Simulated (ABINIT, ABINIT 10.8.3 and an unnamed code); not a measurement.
## Do two plane-wave codes agree on Ge2Sb2Te5 (P-3m1)?

Wanted: a cross-check of GW on Ge2Sb2Te5 (P-3m1) between programs and kinds of potentials.

Method: PBE and many-body steps on it, plane waves, in ABINIT 10.8.3 and the unnamed code.

**1. The starting structure**

Symmetry: P-3m1, No. 164, trigonal system. Conventional cell: a = 4.294 Å, b = 4.294 Å, c = 17.101 Å, α = 90.00°, β = 90.00°, γ = 120.00°. Nearest to Ge lie 6 Te at 3.00 to 3.04 Å. Nearest to Sb lie 6 Te at 3.01 to 3.20 Å. Nearest to Te lie 6 Ge at 3.04 Å. Te has 3 Ge at 3.00 Å and 3 Sb at 3.20 Å nearest. Te has 3 Sb at 3.01 Å nearest. Farther neighbours and most contacts between anions are not listed.

The cell and positions are those that the Materials Project relaxed with its own functionals (PBE, PBE+U or r2SCAN), kept fixed. Spin-orbit coupling is left out unless a step names it.

**2. Empty states on the mesh, 3×3×1 mesh, 333 bands**

This step: ABINIT 10.8.3; DFT, PBE, plane waves, norm-conserving pseudopotentials.

The sums over transitions need many empty states on a uniform mesh; this step solves for them.

The input, run.abi:

```
acell 3*1.0 Angstrom
rprim 
  4.294064424821 -0.000000000005 0.000000000000
  -2.147032212406 3.718768877384 0.000000000000
  0.000000000000 0.000000000000 17.101346000000
ntypat 3
znucl 32 51 52
natom 9
typat 1 1 2 2 3 3 3 3 3
xred 
  0.333333333333 0.666666666667 0.897105000000
  0.666666666667 0.333333333333 0.102895000000
  0.000000000000 0.000000000000 0.679932000000
  0.000000000000 0.000000000000 0.320068000000
  0.000000000000 0.000000000000 0.000000000000
  0.666666666667 0.333333333333 0.798458000000
  0.333333333333 0.666666666667 0.201542000000
  0.333333333333 0.666666666667 0.580108000000
  0.666666666667 0.333333333333 0.419892000000
pp_dirpath "pseudos"
pseudos "Ge.upf, Sb.upf, Te.upf"
ecut 56
ngkpt 3 3 1
nshiftk 1
shiftk 0 0 0
kptopt 1
chksymbreak 0
iscf -2
irdden 1
istwfk *1
nband 333
nbdbuf 30
tolwfr 1e-09
nstep 60
prtvol 0
indata_prefix "in"
outdata_prefix "out"
tmpdata_prefix "tmp"
```

Launch:

```sh
$ OMP_NUM_THREADS=1 mpirun -n 3 abinit run.abi > log
```

Numbers of over 12 decimals in the logs are rounded to 6 here.

Output:

```text
.Version 10.8.3 of ABINIT. v10.8.2 released Aug 2026.

 Symmetries : space group P-3 m 1 (#164); Bravais hP (primitive hexag.)
[... echo of the input left out ...]
== DATASET  1 ==================================================================
-   mpi_nproc: 3, omp_nthreads: 1 (-1 if OMP is not activated)

--- !DatasetInfo
iteration_state: {dtset: 1, }
dimensions: {natom: 9, nkpt: 3, mband: 333, nsppol: 1, nspinor: 1, nspden: 1, mpw: 37003, }
cutoff_energies: {ecut:  56.0, pawecutdg:  -1.0, }
[...]
1.67154    1.68139    1.69265    1.69265    1.69589    1.69947    1.70250    1.70250
   1.71146    1.71146    1.72878    1.72878    1.73253    1.74103    1.74222    1.74610
   1.74610    1.75665    1.75683    1.76353    1.77851
 prteigrs : prtvol=0 or 1, do not print more k-points.

== END DATASET(S) ==============================================================
================================================================================

 -outvars: echo values of variables after computation  --------
            nband         333
             nkpt           3
          spgroup         164
 [... the other variables as echoed above ...]

 Calculation completed.
```

Numbers from this step:

```
gap                                                           : 0.2751 eV
k of the valence top                                          : 0, 0, 0
k of the conduction bottom                                    : 0, 0, 0
least direct gap                                              : 0.2751 eV
k points computed                                             : 3
lowest point of the top converged band, above the valence top : 37.28 eV
```

On this mesh the gap is 0.275 eV.

The density comes from a self-consistent run that is not shown.

**3. Screening, 3×3×1 mesh, 186 bands, screening to 114.3 eV**

The RPA dielectric matrix is built and inverted for each q.

This step: RPA screening on PBE, plane waves, norm-conserving pseudopotentials.

run.abi, as its differences from that of step 2:

```diff
@@ -27,10 +27,11 @@
 chksymbreak 0
-iscf -2
-irdden 1
 istwfk *1
-nband 333
-nbdbuf 30
-tolwfr 1e-09
-nstep 60
-prtvol 0
+occopt 1
+irdwfk 1
+optdriver 3
+nband 186
+ecuteps 4.2
+inclvkb 2
+awtr 1
+symchi 1
 indata_prefix "in"
```

Launch:

```sh
$ OMP_NUM_THREADS=1 mpirun -n 4 abinit run.abi > log
```

Output:

```text
.Version 10.8.3 of ABINIT. v10.8.2 released Aug 2026.

 Symmetries : space group P-3 m 1 (#164); Bravais hP (primitive hexag.)
[... echo of the input left out ...]
== DATASET  1 ==================================================================
-   mpi_nproc: 4, omp_nthreads: 1 (-1 if OMP is not activated)

--- !DatasetInfo
iteration_state: {dtset: 1, }
dimensions: {natom: 9, nkpt: 3, mband: 186, nsppol: 1, nspinor: 1, nspden: 1, mpw: 37003, }
cutoff_energies: {ecut:  56.0, pawecutdg:  -1.0, }
electrons: {nelect:   2.10000000E+02, charge:   0.00000000E+00, occopt:   1.00000000E+00, tsmear:   1.00000000E-02, }

 SCREENING: Calculation of the susceptibility and dielectric matrices

 Based on a program developped by R.W. Godby, V. Olevano, G. Onida, and L. Reining.
 Incorporated in ABINIT by V. Olevano, G.-M. Rignanese, and M. Torrent.
.Using double precision arithmetic ; gwpc =  8

[... cell and pseudopotentials left out ...]
--------------------------------------------------------------------------------

 ==== K-mesh for the wavefunctions ====
 Number of points in the irreducible wedge :     3
[... list of points left out ...]
 Together with 12 symmetry operations and time-reversal symmetry
 yields     9 points in the full Brillouin Zone.

 ==== Q-mesh for the screening function ====
 Number of points in the irreducible wedge :     3
[... list of points left out ...]
 Together with 12 symmetry operations and time-reversal symmetry
 yields     9 points in the full Brillouin Zone.

 setmesh: FFT mesh size selected  =    32x   32x  144
          total number of points  =       147456

 vcoul_init : cutoff-mode = AUXILIARY_FUNCTION
 q-points for optical limit:   1
     1)      0.000010    0.000020    0.000030

- screening: taking advantage of time-reversal symmetry
- Maximum band index for partially occupied states nbvw = 105
- Remaining bands to be divided among processors   nbcw = 81
- Number of bands treated by each node ~20

 Number of electrons calculated from density =  210.0000; Expected =  210.0000
 average of density, n =  0.113953
 r_s =    1.2796
 omega_plasma =   32.5625 [eV]

 calculating chi0 at frequencies [eV] :
  1    0.000000E+00    0.000000E+00
  2    0.000000E+00    3.256251E+01

--------------------------------------------------------------------------------
  q-point number  1        q = ( 0.000000, 0.000000, 0.000000) [r.l.u.]
--------------------------------------------------------------------------------
[... chi0 elements left out ...]
 For q-point:  0.000010 0.000020 0.000030
  dielectric constant = 567.9558
  dielectric constant without local fields = 624.5996

  Average fulfillment of the sum rule on Im[epsilon] for q-point    1 :     25.41  [%]
[... wings left out ...]
  q-point number  2        q = ( 0.333333, 0.000000, 0.000000) [r.l.u.]
--------------------------------------------------------------------------------
[... chi0 elements left out ...]
  Average fulfillment of the sum rule on Im[epsilon] for q-point    2 :     23.27  [%]

 [... 1 further q-points ...]
```

Numbers from this step:

```yaml
eps_infinity_with_local_fields_on_this_mesh_along_the_program_s_q_direction: 568.0
the_same_without_local_fields: 624.6
plasma_frequency: 32.56 eV
plane_waves_in_the_screening_matrix: 761
```

Local fields lower ε∞ by 9 %. The value itself is an artefact of the mesh, where one narrow direct gap carries too much weight.

**4. ABINIT, norm-conserving, Godby-Needs plasmon pole**

The self-energy is evaluated for the states that the input lists, and the levels follow from it, in one-shot runs by the linearised quasiparticle equation.

This step: G0W0 on PBE, plane waves, norm-conserving pseudopotentials.

run.abi, as its differences from that of step 3:

```diff
@@ -30,8 +30,15 @@
 irdwfk 1
-optdriver 3
+optdriver 4
 nband 186
+gwcalctyp 0
+ecutsigx 56
+symsigma 1
+nkptgw 1
+kptgw 
+  0.0000000000 0.0000000000 0.0000000000
+bdgw 
+  104 107
 ecuteps 4.2
-inclvkb 2
-awtr 1
-symchi 1
+irdscr 1
+ppmodel 1
 indata_prefix "in"
```

Output:

```text
.Version 10.8.3 of ABINIT. v10.8.2 released Aug 2026.

 Symmetries : space group P-3 m 1 (#164); Bravais hP (primitive hexag.)
[... echo of the input left out ...]
== DATASET  1 ==================================================================
-   mpi_nproc: 4, omp_nthreads: 1 (-1 if OMP is not activated)

--- !DatasetInfo
iteration_state: {dtset: 1, }
dimensions: {natom: 9, nkpt: 3, mband: 186, nsppol: 1, nspinor: 1, nspden: 1, mpw: 37003, }
cutoff_energies: {ecut:  56.0, pawecutdg:  -1.0, }
electrons: {nelect:   2.10000000E+02, charge:   0.00000000E+00, occopt:   1.00000000E+00, tsmear:   1.00000000E-02, }

 SIGMA: Calculation of the GW corrections

 Based on a program developped by R.W. Godby, V. Olevano, G. Onida, and L. Reining.
 Incorporated in ABINIT by V. Olevano, G.-M. Rignanese, and M. Torrent.
.Using double precision arithmetic ; gwpc =  8

[... cell and pseudopotentials left out ...]
--------------------------------------------------------------------------------

 ==== K-mesh for the wavefunctions ====
 Number of points in the irreducible wedge :     3
[... list of points left out ...]
 Together with 12 symmetry operations and time-reversal symmetry
 yields     9 points in the full Brillouin Zone.

 ==== Q-mesh for screening function ====
 Number of points in the irreducible wedge :     3
[... list of points left out ...]
 Together with 12 symmetry operations and time-reversal symmetry
 yields     9 points in the full Brillouin Zone.

 vcoul_init : cutoff-mode = AUXILIARY_FUNCTION
 q-points for optical limit:   1
     1)      0.000010    0.000020    0.000030
 setmesh: FFT mesh size selected  =    48x   48x  225
          total number of points  =       518400

 Number of electrons calculated from density =  210.0000; Expected =  210.0000
 average of density, n =  0.113953
 r_s =    1.2796
 omega_plasma =   32.5625 [eV]

 === KS Band Gaps ===
  >>>> For spin  1
   Minimum direct gap =   0.2753 [eV], located at k-point      :   0.0000  0.0000  0.0000
   Fundamental gap    =   0.2753 [eV], Top of valence bands at :   0.0000  0.0000  0.0000
                                       Bottom of conduction at :   0.0000  0.0000  0.0000
 SIGMA fundamental parameters:
 PLASMON POLE MODEL  1
 number of plane-waves for SigmaX                37003
 number of plane-waves for SigmaC and W            761
 number of plane-waves for wavefunctions         37003
 number of bands                                   186
 number of independent spin polarizations            1
 number of spinorial components                      1
 number of k-points in IBZ                           3
 number of q-points in IBZ                           3
 number of symmetry operations                      12
 number of k-points in BZ                            9
 number of q-points in BZ                            9
 number of frequencies for dSigma/dE                 9
 frequency step for dSigma/dE [eV]                0.25
 number of omega for Sigma on real axis              0
 max omega for Sigma on real axis  [eV]           0.00
 zcut for avoiding poles [eV]                     0.10

 EPSILON^-1 parameters (SCR file):
 dimension of the eps^-1 matrix on file            761
 dimension of the eps^-1 matrix used               761
 number of plane-waves for wavefunctions         37003
 number of bands                                   186
 number of q-points in IBZ                           3
 number of frequencies                               2
 number of real frequencies                          1
 number of imag frequencies                          1

 matrix elements of self-energy operator (all in [eV])

 Perturbative Calculation

--- !SelfEnergy_ee
iteration_state: {dtset: 1, }
kpoint     : [   0.000,    0.000,    0.000, ]
spin       : 1
KS_gap     :    0.275
QP_gap     :    0.258
Delta_QP_KS:   -0.017
data: !SigmaeeData |
     Band     E0 <VxcDFT>   SigX SigC(E0)      Z dSigC/dE  Sig(E)    E-E0       E
      104   6.395 -12.915 -13.829   1.570   0.780  -0.281 -12.403   0.512   6.907
      105   7.239 -13.099 -13.759   1.409   0.783  -0.277 -12.513   0.587   7.826
      106   7.515 -11.704  -8.550  -2.428   0.783  -0.277 -11.135   0.569   8.084
      107   7.515 -11.704  -8.550  -2.428   0.783  -0.277 -11.135   0.569   8.084

== END DATASET(S) ==============================================================
================================================================================

 -outvars: echo values of variables after computation  --------
           etotal      0.0000000000E+00
            nband         186
             nkpt           3
          spgroup         164
 [... the other variables as echoed above ...]

 Calculation completed.
```

This step gave:

| Property | Result |
| --- | --- |
| G0W0 gap on the points computed | 0.258 eV |
| starting gap on the mesh | 0.2751 eV |
| k of the valence top | 0, 0, 0 |
| k of the conduction bottom | 0, 0, 0 |
| Z at the valence top | 0.783 |
| Z at the conduction bottom | 0.783 |
| least direct G0W0 gap on the computed points | 0.258 eV |

The gap on the mesh goes from 0.28 eV to 0.26 eV, a correction of −0.02 eV.

**5. The unnamed code, norm-conserving, Godby-Needs plasmon pole**

This step: unnamed code; G0W0 on PBE, plane waves, norm-conserving pseudopotentials.

Now the one-shot GW correction: screening in the RPA, then the self-energy of the levels asked for.

The input, input.yaml:

```yaml
crystal:
  lattice:
    - [4.2940644248, 0.0, 0.0]
    - [-2.1470322124, 3.7187688774, 0.0]
    - [0.0, 0.0, 17.101346]
  atoms:
    - { symbol: Ge, position: [0.3333333333, 0.6666666667, 0.897105] }
    - { symbol: Ge, position: [0.6666666667, 0.3333333333, 0.102895] }
    - { symbol: Sb, position: [0.0, 0.0, 0.679932] }
    - { symbol: Sb, position: [0.0, 0.0, 0.320068] }
    - { symbol: Te, position: [0.0, 0.0, 0.0] }
    - { symbol: Te, position: [0.6666666667, 0.3333333333, 0.798458] }
    - { symbol: Te, position: [0.3333333333, 0.6666666667, 0.201542] }
    - { symbol: Te, position: [0.3333333333, 0.6666666667, 0.580108] }
    - { symbol: Te, position: [0.6666666667, 0.3333333333, 0.419892] }
kpoints:
  mp_grid: { grid: [3, 3, 1] }
hamiltonian:
  xc: pbe
  pseudopotentials: { kind: nc, accuracy: stringent }
scf:
  occupations: { method: fixed }
gw:
  n_empty_bands: 81
  ecut_chi: 114.29
  qp_bands: [v2, c2]
  qp_kpoints: [[0.0, 0.0, 0.0]]
  screening: { model: godby_needs }
  pair_densities: pseudo
  plasmon_pole_fit_frequency: 32.5625
basis:
  ecutwfc: 1523.84
```

Launch:

```sh
$ dft run input.yaml --threads 4 --pin off --max-ram 14745MiB --backend cpu --events-out ev --progress --plain --runs-dir out
```

Output:

```text
Warning: basis.ecutwfc = 1523.84 eV is below the records' recommended 1687.105947 eV, and the density's cutoff is lower with it unless basis.ecutrho_ratio is high enough to keep the records' density cutoff: compare with a run at a higher cutoff
Engine: dft, aarch64-unknown-linux-gnu
Pseudopotentials: kind: nc
Pseudopotential: Ge, nc, valence charge 22, recommended cutoff 1687.105947 eV (normal), Ge.nc.paw (PseudoDojo's, or run here from an input of PseudoDojo's; its table is named by hamiltonian.pseudopotentials.accuracy)
Pseudopotential: Sb, nc, valence charge 23, recommended cutoff 1360.569312 eV (normal), Sb.nc.paw (PseudoDojo's, or run here from an input of PseudoDojo's; its table is named by hamiltonian.pseudopotentials.accuracy)
Pseudopotential: Te, nc, valence charge 24, recommended cutoff 1450 eV (normal), Te.nc.paw (PseudoDojo's, or run here from an input of PseudoDojo's; its table is named by hamiltonian.pseudopotentials.accuracy)
Functional definition: PBE
  parameter kappa = 0.804
  parameter beta = 0.066725
  exchange = pbe_x(kappa = kappa, mu = beta*pi^2/3)
  correlation = pbe_c(beta = beta)
Crystal: 9 atoms, lattice volume = 273.085 Å³
Basis set: ecut = 1523.84 eV, 37003 PW (Γ)
Bands: 126, of which v1, the nominal top of the filled ones, is band 105 counted from 1 (104 counted from 0)
Symmetry: 12 space group operations
Space group: P-3m1 (ITA 164), of the structure as read, at distance tolerance 6.5e-5 Å
k-points: 3 of 9
Non-local potential: Ge, projectors of the file, l = 0: 2, l = 1: 2, l = 2: 2
Non-local potential: Sb, projectors of the file, l = 0: 2, l = 1: 2, l = 2: 2
Non-local potential: Te, projectors of the file, l = 0: 2, l = 1: 2, l = 2: 2, l = 3: 2
Initial density: superposition of atomic densities (chi_scale 0.1, normalization cell, long waves kept (reshape's long-wave potential 0.44 eV rms))
Initial wavefunctions: pseudopotential atomic-orbital guess
Functional: x = pbe(κ = 0.804, μ = 0.219515), c = pbe(β = 0.066725)
SCF iter   1: F=—  HF=-67151.550982 eV  |F-HF|=—  |Δ(HF+E_count)|=         —  Δρ=1.88e-2  dr2=1.94e1  ethr=3.10e-3  ⟨swp⟩=5.7  Hψ=1103  notcnv=0  defer=56
preconditioner: auto → Resta (q_TF=auto, 2.611 Å⁻¹)  ε∞=3.7  [insulator: Δε(μ)=0.095 eV  Ē_g=9.507 eV  n_scr=80 (ndim 8)  ℏωp=15.6 eV  f_vac=0.046  ε∞_Penn≈3.7]
SCF iter   2: F=—  HF=-67154.077784 eV  |F-HF|=—  |Δ(HF+E_count)|=    2.53e0  Δρ=3.08e-2  dr2=9.36e1  ethr=3.10e-3  ⟨swp⟩=3.7  Hψ=473  notcnv=0  defer=57  recentre
SCF iter   3: F=—  HF=-67150.702608 eV  |F-HF|=—  |Δ(HF+E_count)|=    3.38e0  Δρ=1.06e-2  dr2=1.58e0  ethr=3.10e-3  ⟨swp⟩=3.0  Hψ=453  notcnv=0  defer=54
SCF iter   4: F=—  HF=-67150.614860 eV  |F-HF|=—  |Δ(HF+E_count)|=   8.77e-2  Δρ=4.81e-3  dr2=9.60e-2  ethr=7.53e-4  ⟨swp⟩=2.0  Hψ=547  notcnv=0  defer=56
SCF iter   5: F=—  HF=-67150.630577 eV  |F-HF|=—  |Δ(HF+E_count)|=   1.57e-2  Δρ=3.41e-3  dr2=1.29e-1  ethr=4.57e-5  ⟨swp⟩=3.0  Hψ=731  notcnv=0  defer=57
SCF iter   6: F=—  HF=-67150.611726 eV  |F-HF|=—  |Δ(HF+E_count)|=   1.89e-2  Δρ=1.23e-3  dr2=8.19e-3  ethr=4.57e-5  ⟨swp⟩=2.0  Hψ=470  notcnv=0  defer=57
SCF iter   7: F=—  HF=-67150.609982 eV  |F-HF|=—  |Δ(HF+E_count)|=   1.74e-3  Δρ=3.00e-4  dr2=3.56e-4  ethr=3.90e-6  ⟨swp⟩=3.0  Hψ=514  notcnv=0  defer=57
SCF iter   8: F=—  HF=-67150.610063 eV  |F-HF|=—  |Δ(HF+E_count)|=   8.11e-5  Δρ=1.18e-4  dr2=2.84e-4  ethr=1.69e-7  ⟨swp⟩=2.0  Hψ=627  notcnv=0  defer=57
SCF iter   9: F=—  HF=-67150.610069 eV  |F-HF|=—  |Δ(HF+E_count)|=   6.23e-6  Δρ=4.19e-5  dr2=8.20e-6  ethr=1.35e-7  ⟨swp⟩=2.0  Hψ=462  notcnv=0  defer=55
SCF iter  10: F=—  HF=-67150.610071 eV  |F-HF|=—  |Δ(HF+E_count)|=   2.06e-6  Δρ=1.60e-5  dr2=9.97e-7  ethr=3.90e-9  ⟨swp⟩=2.0  Hψ=687  notcnv=0  defer=49
SCF iter  11: F=—  HF=-67150.610071 eV  |F-HF|=—  |Δ(HF+E_count)|=   2.68e-7  Δρ=3.97e-6  dr2=1.40e-7  ethr=4.75e-10  ⟨swp⟩=2.3  Hψ=536  notcnv=0  defer=49
SCF iter  12: F=-67150.610071 eV  HF=-67150.610071 eV  |F-HF|=1.62e-9  |Δ(HF+E_count)|=   2.35e-8  Δρ=1.18e-6  dr2=5.08e-9  ethr=4.76e-11  ⟨swp⟩=14.7  Hψ=2041  notcnv=0
SCF 1 converged in 12 iterations: F = -67150.610071 eV  dr2 = 5.08e-9
NSCF: frozen V_eff on 3 k-points
G₀W₀ screening: q 1/3
[... further progress lines ...]
NSCF: frozen V_eff on 1 k-points
NSCF: frozen V_eff on 1 k-points
[...]
SCF converged after 12 iterations
Free energy (F): -67150.610071 eV
Harris-Foulkes:  -67150.610071 eV  (|F-HF|=1.62e-9)
Internal energy: -67150.610071 eV  (E = F + TS)
E sigma→0 (E₀):  -67150.610071 eV
Fermi energy:    10.871444 eV
--- Per-component energies (eV) ---
  E_band       = -9562.291305
  E_kinetic    = 24810.309555
  E_local      = -71037.816772  (includes V_loc(G=0)·N_el)
  E_nonlocal   = -6370.408024
  E_hartree    = 25092.890680
  E_xc         = -8301.441459
  E_vxc        = -7150.156176  (∫ρ·V_xc dr)
  E_ewald      = -31344.144051
  E_smearing   = -0.000000  (= −TS)
  E_closure    = 0.000000  (closes the sum)
  Σ components = -67150.610071   (vs F -67150.610071, Δ=0.00e0)
--- Band table (eV) ---
  k-point 0: bands = [... 101 lower, 9.5969, 9.7369, 10.0269, 10.8714, 11.1468, 11.1468, 11.1952, 11.7963, ... 17 higher]
  k-point 1: bands = [... 101 lower, 9.0031, 9.5080, 9.6963, 10.0863, 11.7235, 11.8041, 12.2032, 12.3719, ... 17 higher]
  k-point 2: bands = [... 101 lower, 8.5403, 10.0895, 10.0895, 10.1983, 11.5726, 11.5726, 11.8178, 13.5500, ... 17 higher]
--- G₀W₀: ω_p = 32.5625 eV, 9 q-points, 81 empty bands' worth ---
  eigenvalues of the whole cell's RPA ε∞ on this k-mesh (on a slab, of 1 + 4πα/V) = 77.2150, 597.7862, 597.7862; static W/v taken at q = 0 is -0.000452
  GN-PPA: 1755932/5187793 pairs with Re ω̃² < 0 across q-mesh
  bands read: the sum over 186 bands ends inside a degenerate multiplet in 1 slot, whose members it reads at an even weight; the widest, k=0: bands 186 to 187 (counted from 1) at 1/2 each
    ik  band        ε_KS         Σx   Σc(E_QP)       V_xc       Z   E_QP_lin       E_QP  E_QP is
     0   104     10.0269   -13.7999     1.4136   -12.9154  0.7808    10.5546    10.5559  root
     0   105     10.8714   -13.7289     1.2387   -13.0992  0.7833    11.4790    11.4805  root
     0   106     11.1468    -8.5534    -2.5741   -11.7042  0.7829    11.7253    11.7234  root
     0   107     11.1468    -8.5534    -2.5741   -11.7042  0.7829    11.7253    11.7234  root
```

Elapsed: 61 s, on 4 threads; peak memory 3.2 GiB; 3.9 min of CPU time.

This step gave:

* G0W0 gap on the points computed: 0.2428 eV
* starting gap on the mesh: 0.2753 eV
* Z at the valence top: 0.7833
* Z at the conduction bottom: 0.7829
* k of the valence top: 0, 0, 0
* k of the conduction bottom: 0, 0, 0
* gap by the linearised equation: 0.2463 eV

Against G0W0 in ABINIT (3×3×1 mesh, 186 bands, screening to 114.3 eV, Godby-Needs plasmon pole), the gap moves by −0.015 eV.

(Part 1 of 2 ends here.)

[Paths, hosts, dates, memory and timing lines, banners, echoed tables and standing remarks are left out of the program output.]

[Logs are printed without paths, hosts, clocks, repeated set-up lines and the standing remarks that a program may print on its own settings, such as how far it seeks lower states.]

[Runs of the session that timed out or met a known fault of the program may be left out.]

[Hosts, paths, dates, database ids (printed as entryN), source tags and the programs' standing remarks are cut or masked in the printed files.]

[G0W0 gaps are taken among the corrected bands and points alone; a level outside them can change the order at an edge.]

[Where the unnamed code stands beside ABINIT at settings called matched, ABINIT's density can come from a denser mesh and the files from another edition; pairs whose starting gaps differed by over 0.03 eV were left out, so agreement reads better than it is.]
